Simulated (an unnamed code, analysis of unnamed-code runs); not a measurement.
# Moving an added hole between Br sites in LaBr3 (P6_3/m), part 3 of 3

Aim: the energy barrier that a trapped hole meets when it moves from one Br atom to another one nearby in LaBr3 (P6_3/m). The model is a cell of 72 host atoms.

unnamed code; plane-wave PAW DFT, PBEsol+U; relaxation of all atoms of a supercell at fixed charge in a uniform background; PAW set soft_1.

So far. Step 3 (The hole on the first site): The largest changes of the moments are 0.81 μB on Br47, 0.02 μB on Br18 and 0.02 μB on Br42. The largest part sits on the chosen site. Step 4 (The hole on the second site): The largest changes of the moments are 0.81 μB on Br44, 0.02 μB on Br58 and 0.02 μB on Br34. The largest part sits on the chosen site.

## (5) Points on the line between the two structures

Level of this step: plane-wave PAW DFT, PBEsol+U; single point of a supercell at fixed charge in a uniform background; PAW set soft_1 (unnamed code).

All atoms move on the straight line between the two relaxed structures, 12.91 amu^1/2 Å long in mass-weighted terms. Each point starts from the state of the point before, once from either end, so that both localised states can be followed; the midpoint is also started with the carrier shared.

The input, A.x0500/input.yaml:

```yaml
crystal:
  lattice:
    - [11.88624184, 6.86252498, 0.0]
    - [-11.88624189, 6.8625249, 0.0]
    - [0.0, 0.0, 13.35366085]
  atoms:
    - { symbol: La, position: [-0.003929, 0.332985, 0.248457] }
    - { symbol: La, position: [0.332702, -0.002435, 0.249525] }
[... 24 atom lines left out ...]
    - { symbol: La, position: [0.685727, 0.684088, 0.586418] }
[... 1 atom line left out ...]
    - { symbol: La, position: [0.312668, 0.316083, 0.413918] }
[... 2 atom lines left out ...]
    - { symbol: Br, position: [0.433169, 0.261846, 0.579315] }
[... 5 atom lines left out ...]
    - { symbol: Br, position: [0.565231, 0.73833, 0.42102] }
[... 5 atom lines left out ...]
    - { symbol: Br, position: [0.394769, 0.515574, 0.575656] }
[... 2 atom lines left out ...]
    - { symbol: Br, position: [0.603627, 0.484606, 0.424682], spin: 1.0 }
[... 24 atom lines left out ...]
    - { symbol: Br, position: [0.927936, 0.157344, 0.752579] }
total_charge: 1
basis:
  ecutwfc: 420
  xc_grid: 2
hamiltonian:
  xc: pbesol
  hubbard:
    sites: [{ species: Br, l: p, u_eff: 6.0 }]
    projectors: ortho-atomic
  pseudopotentials: { kind: paw, paw: { folder: soft_1 }, xc_functional: pbe }
kpoints:
  mp_grid: { grid: [1, 1, 1] }
magnetization:
  spin_polarized: true
  initial_magnetization: 1
  spin_locking: { lock_magnetization: hard }
scf:
  occupations: { method: fermi_dirac, width: 0.01 }
  max_iter: 120
  lower_state_search: "off"
output:
  forces: true
  eigenvalues: true
  eigenstates: { localisation: true }
  write_density: true
  write_potential: true
  volumetric_format: npy
checkpoint:
  read: "../A.x0375.run"
  write: "../A.x0500.run"
  compress: false
  write_wavefunctions: true
  write_every: 100000
```

Launch:

```bash
$ dft run input.yaml --threads 8 --pin off --max-ram 17899MiB --backend cpu --events-out ev --progress --plain --runs-dir out
```

Numbers of over 12 decimals in the logs are rounded to 6 here.

Log:

```text
[...]
Warning: checkpoint.read: the run can stay near the saved state's solution: 72 site(s) moved relative to the saved geometry (max |Δs| = 4.271e-3 fractional); [...]
[...]
Crystal: 72 atoms, lattice volume = 2178.506 Å³
Basis set: ecut = 420 eV, 42501 PW (Γ), exchange–correlation on 192×192×180 points (8 copies of the dense FFT grid, shifted against one another)
Bands: 360, of which v1, the nominal top of the filled ones, is band 288 counted from 1 (287 counted from 0)
Symmetry: 1 space group operations
[...]
k-points: 1
[...]
Starting moments: Σ|m| = 1 μB on 1 of 72 sites; this step starts from the density that it was given
[...]
SCF iter  16: F=-258735.647539 eV  HF=-258735.647539 eV  |F-HF|=9.17e-9  |Δ(HF+E_count)|=   4.19e-7  Δρ=1.77e-7 (↑1.35e-7 ↓1.77e-7)  dr2=4.63e-9  dr2_m=8.38e-11  M=1.000 μB ∫|m|=1.099 μB  ethr=4.86e-12  ⟨swp⟩=7.5  Hψ=5503  notcnv=0
SCF 1 converged in 16 iterations: F = -258735.647539 eV  dr2 = 4.63e-9
[...]
SCF converged after 16 iterations
Stability checked in part: among states of this total moment the steps that led to this state did not find it unstable. No probe was made; neither looks for a lower state of another moment (fixed_total_moment; see scf.lower_state_search)
Magnetization: 1.0000 μB (288.0000 up, 287.0000 down)
Absolute magnetization: 1.0854 μB (∫|ρ↑−ρ↓|, with the PAW one-centre terms)
[...]
Per-site moments (μB) at R_I (Å): [(-3.633163707514085e-5, 1.263014), (-3.638336738737148e-5, 1.263277), (-0.00256936, 1.255600), [... 69 left out ...]
Free energy (F): -258735.647539 eV
[...]
Internal energy: -258735.647539 eV  (E = F + TS)
E sigma→0 (E₀):  -258735.647539 eV
Fermi energy:    3.737266 (↑ 4.495010, ↓ 3.735469) eV
[...]
--- Forces (eV/Å), atoms counted from 1 ---
  atom   1  La     0.06378759     0.05512339     0.07381687
  atom   2  La     0.02180374    -0.03290334    -0.01273037
  atom   3  La    -0.26597914     0.35083766    -0.43978763
  [... 16 atoms left out ...]
  atom  20  Br     0.08109610     0.13113163     0.13349921
  [... 6 atoms left out ...]
  atom  27  La    -0.53995800    -0.19704536     0.51117512
  [... 1 atom left out ...]
  atom  29  La    -0.50342222    -0.25914849     0.49419915
  [... 2 atoms left out ...]
  atom  32  Br     0.04479387     0.03387452    -0.04249911
  [... 5 atoms left out ...]
  atom  38  Br     0.20643463    -0.04479450    -0.12554089
  [... 5 atoms left out ...]
  atom  44  Br     0.93249805     0.03580279    -0.21759537
  [... 2 atoms left out ...]
  atom  47  Br     0.10488321    -0.01765908    -0.01760193
  [... 5 atoms left out ...]
  atom  53  La    -0.36576265     0.23806853    -0.36572728
  [... 17 atoms left out ...]
  atom  71  Br     0.13378135     0.09988781     0.07124279
  [... 1 atom left out ...]
  max |Σ_I F_I| component: 1.46e-5 eV/Å
--- Band table (eV) ---
[...]
Occupation matrices written to <dir>
```

Wall time 83 s (8 threads of Arm Neoverse V1, shared host); peak memory 4.5 GiB.

From eigenstates.tsv, first k-point; energies on the run's zero. The participation number counts the atoms that a state is spread over, of 72; bands count from 0.

```csv
spin,band,energy (eV),occupation,participation,largest share on,share
down,281,2.592,1.00,27.5,Br44,0.09
down,282,2.618,1.00,27.9,Br44,0.11
down,283,2.667,1.00,25.2,Br44,0.14
down,284,2.736,1.00,42.9,Br44,0.07
down,285,2.763,1.00,34.0,Br44,0.11
down,286,2.817,1.00,12.8,Br44,0.23
down,287,4.654,0.00,1.7,Br47,0.77
down,288,6.182,0.00,1.4,La3,0.84
down,289,6.224,0.00,1.1,La3,0.94
down,290,6.237,0.00,1.1,La3,0.94
down,291,6.247,0.00,1.2,La3,0.92
up,282,2.590,1.00,30.6,Br69,0.07
up,283,2.608,1.00,26.9,Br44,0.12
up,284,2.647,1.00,28.9,Br44,0.12
up,285,2.732,1.00,42.5,Br44,0.07
up,286,2.759,1.00,40.3,Br44,0.08
up,287,2.809,1.00,14.9,Br44,0.21
up,288,6.181,0.00,1.4,La3,0.84
up,289,6.212,0.00,1.1,La3,0.95
up,290,6.236,0.00,1.1,La3,0.95
up,291,6.247,0.00,1.2,La3,0.92
up,292,6.248,0.00,1.1,La3,0.94
```

Under PBEsol+U (6 eV) at the zone centre alone, the highest filled state is spin down, spread over 13 of 72 atoms, and the lowest empty one, 1.84 eV above it, is spin down, spread over 2 of 72 atoms.

The largest moments in the atoms' spheres: Br47 0.79, Br44 0.03, Br20 0.02, Br18 0.01, Br42 0.01, Br38 0.01 μB.

Spin density in the ac plane at fractional y = 0.500, through the centre, with atoms of Br within 0.45 Å of it.

Ten even steps from '0' (0.00 e/Å³) to '9' (0.37 e/Å³), each cell a mean:
```
000000000000000000000000000000000000000
000000000000000000000000000000000000000
000000000000000000000000000000000000000
000000000000000000000000000000000000000
000000000000000000000000000000000000000
000000000000000000000000000000000000000
000000000000000000000000000000000000000
000000000000000000000000000000000000000
000000000000000000000000000000000000000
000000000000000000000000000000000000000
000000000000000000000000000000000000000
000000000000000000000000000000000000000
000000000000000000001341023100000000000
000000000000000000002793087310000000000
000000000000000000001451155200000000000
000000000000000000000000011000000000000
000000000000000000000000000000000000000
000000000000000000000000000000000000000
000000000000000000000000000000000000000
000000000000000000000000000000000000000
000000000000000000000000000000000000000
000000000000000000000000000000000000000
000000000000000000000000000000000000000
000000000000000000000000000000000000000
```
Columns run along a (13.7 Å), rows up along c (13.4 Å). Atoms in or near the plane, at fractional coordinates: Br at (0.41, 0.26), Br at (0.60, 0.08), Br at (0.39, 0.58), Br at (0.60, 0.42), Br at (0.40, 0.92), Br at (0.59, 0.74).

Electrostatic potential energy in the ac plane at fractional y = 0.500, through the centre, with atoms of Br within 0.45 Å of it. With pseudopotentials it is smooth inside the atoms' cores, unlike the true potential.

Ten even steps from '0' (-45 eV) to '9' (11 eV), each cell a mean:
```
999999999999986447999999999999888999999
998899999999950002799999999997446899999
998999999999961003899999999997557899999
999999999999997668999999999999989999999
999999988899999999999865689999999999999
999999754689999999998400048999999999889
999999865689999999998400048999999999899
999999998999999999999865689999999999999
999999999999986578999999999999888999999
998899999999840005899999999997546899999
998999999999840005899999999998657899999
999999999999986568999988889999999999999
999999988899999999999852247999999999999
999999754689999999998610005899999998889
999999865799999999998731127899999999889
999999999999999889999987789999999999999
999999999999985224899999999998878999999
998899999999961000699999999997446899999
998899999999973113799999999998657899999
999999999999998888999999999999999999999
999999987899999999999853479999999999999
999999753589999999998500028999999998889
999999865689999999999610048999999999889
999999999999999999999977789999999999999
```
Columns run along a (13.7 Å; values clipped at the 3rd and 97th percentile), rows up along c (13.4 Å). Atoms in or near the plane, at fractional coordinates: Br at (0.41, 0.26), Br at (0.60, 0.08), Br at (0.39, 0.58), Br at (0.60, 0.42), Br at (0.40, 0.92), Br at (0.59, 0.74).

Valence density in the ac plane at fractional y = 0.500, through the centre, with atoms of Br within 0.45 Å of it. It is the smooth field of the valence electrons, not physical close to the nuclei.

Values in units of 1e-1 e/Å³, 13 rows by 16 columns, each cell a mean:
```
2.2 2.5 0.8 0.4 0.7 5.9 8.2 5.7 0.9 0.8 0.6 1.8 6.8 4.6 0.8 0.6
2.1 2.4 0.8 0.5 0.7 5.9 8.1 5.7 0.9 0.7 0.5 1.8 6.9 4.7 0.8 0.6
0.8 0.6 2.7 5.7 2.1 0.9 1.5 1.0 3.4 7.7 4.9 0.7 0.7 0.8 1.8 2.2
0.9 0.6 4.0 8.4 3.1 0.5 0.5 0.7 6.0 7.2 8.0 0.9 0.3 0.6 2.4 2.9
1.5 1.6 1.0 1.3 0.9 3.9 6.5 2.3 1.4 3.5 1.9 1.1 3.8 2.8 0.8 0.8
2.7 3.1 0.8 0.3 1.1 8.6 7.9 5.5 0.6 0.5 0.5 1.9 8.1 5.8 0.9 0.6
1.0 0.9 1.7 2.8 1.3 2.8 4.8 1.7 1.3 6.1 5.2 1.1 1.6 1.4 1.1 1.3
0.9 0.6 4.6 9.1 3.0 0.5 0.5 0.4 2.7 8.0 8.2 1.4 0.2 0.6 2.8 3.4
1.0 0.9 1.6 2.7 1.1 2.2 5.5 2.9 1.1 4.0 3.1 1.0 2.1 1.6 1.1 1.3
2.8 3.1 0.8 0.2 0.5 6.7 6.8 8.1 1.1 0.3 0.4 2.3 8.8 5.9 0.8 0.6
1.5 1.6 1.1 1.4 0.7 2.5 6.2 3.3 1.3 2.8 1.8 1.2 3.7 2.6 0.8 0.8
0.8 0.6 4.1 8.8 3.3 0.5 0.4 0.6 4.9 7.8 8.2 1.2 0.3 0.6 2.4 2.9
0.8 0.6 2.7 5.5 2.1 0.9 1.5 1.0 3.2 8.0 6.0 0.9 0.7 0.8 1.7 2.0
```
Columns run along a (13.7 Å), rows up along c (13.4 Å). Atoms in or near the plane, at fractional coordinates: Br at (0.41, 0.26), Br at (0.60, 0.08), Br at (0.39, 0.58), Br at (0.60, 0.42), Br at (0.40, 0.92), Br at (0.59, 0.74).

Free energies from the first end:

```csv
started from,fraction,energy (eV),moment change on Br47 (μB),on Br44 (μB)
first site,0,0.000,0.81,0.01
first site,0.125,0.026,0.82,0.01
first site,0.25,0.103,0.81,0.02
first site,0.375,0.223,0.81,0.03
first site,0.5,0.383,0.79,0.04
first site,0.625,0.578,0.78,0.05
second site,0.875,0.026,0.01,0.82
second site,0.75,0.102,0.02,0.81
second site,0.625,0.223,0.03,0.81
second site,0.5,0.383,0.04,0.79
second site,0.375,0.578,0.05,0.78
shared,0.5,0.600,0.43,0.43
second site,1,0.000,0.01,0.81
```

## (6) Outcome

* barrier forward: 0.38 eV
* barrier backward: 0.38 eV
* distance of the two sites without the carrier: 3.58 Å
* carrier at the midpoint: on one site

In words: On this line the hole must cross 0.38 eV to hop 3.58 Å; both ends have the same energy within 0.005 eV. At the midpoint the lowest state found keeps the carrier on one site, so the two localised curves cross in a cusp. This suggests weak coupling and a hop slower than the barrier alone implies, though U itself penalises the shared state. With an assumed attempt frequency of 1e13 per second the rate at 300 K would be 4e+06 per second for this barrier, if every crossing succeeded. A straight line need not be the lowest path, so the true barrier at this U can be lower, or higher if the ends can still break their symmetry. A shorter hop, 3.54 Å to Br8, was not computed. No run compares the localised hole with one spread in the band, so its binding is unknown and the barrier may exceed it. Holes in halides commonly bind two halogen atoms into a pair. A U on single atoms favours the one-atom state followed here, and no pair was tried, so these numbers may not belong to the actual polaron. The program's search for lower electronic states was switched off in all runs, so that each state is followed; none is shown to be the lowest at its structure. No image-charge correction is applied; it nearly cancels along the line while the charge stays localised. What this leaves open: sampling at the zone centre alone can move energies of charged and open-shell states by tenths of an eV or more in cells of this size; gap and trapping depend on the U chosen (Br p 6.0 eV); spin–orbit coupling, which can matter with heavy atoms, is left out.

[Logs are printed without paths, hosts, clocks, repeated set-up lines and the standing remarks that a program may print on its own settings, such as how far it seeks lower states.]

[Hosts, paths, dates, database ids (printed as entryN), source tags and the programs' standing remarks are cut or masked in the printed files.]
